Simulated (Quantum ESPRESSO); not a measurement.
Records of electronic-structure calculations.

## BP: optical spectrum from first principles

The structure is cubic, space group F-43m (No. 216). Conventional cell: a = 4.538 Å, b = 4.538 Å, c = 4.538 Å, α = 90.00°, β = 90.00°, γ = 90.00°. Nearest to P lie 4 B at 1.97 Å. Nearest to B lie 4 P at 1.97 Å. Farther neighbours are not listed.

| Property | Result |
| --- | --- |
| method | DFT, PBE, plane waves with norm-conserving potentials (PseudoDojo), scalar-relativistic, independent-particle optical response without local fields and without the non-local commutator (and 2 further levels or steps) |
| program | Quantum ESPRESSO 7.5 |
| settings of one run | response mesh 13×13×13, line width 0.3 eV, cutoff 70 Ry |
| cost | 4 runs, 3.2 min in all on 4 MPI ranks of Arm Neoverse V2, shared host (the runs of this entry) |
| notes | Excitons and phonon-assisted transitions are missing, and so are local fields; PBE gaps are as a rule too small, which pulls the onset down and ε∞ up. epsilon.x leaves out the commutator of the non-local potential, so its intensities are off, as a rule too high. |
| electronic dielectric constant ε∞, mean over x, y and z (by symmetry where fewer were run) (independent particles) | 11.2 |
| main peak of Im epsilon, first axis | 5.75 eV |

At this level (PBE, independent particles) BP has ε∞ = 11.2 and n = 3.38 at 1550 nm, and Im ε peaks at 5.7 eV. Distinct maxima of Im ε, read by a parabola through the highest points, lie at 5.75 eV (40), 6.59 eV (31) and 8.86 eV (8.3).

[Hosts, paths, dates, database ids (printed as entryN), source tags and the programs' standing remarks are cut or masked in the printed files.]
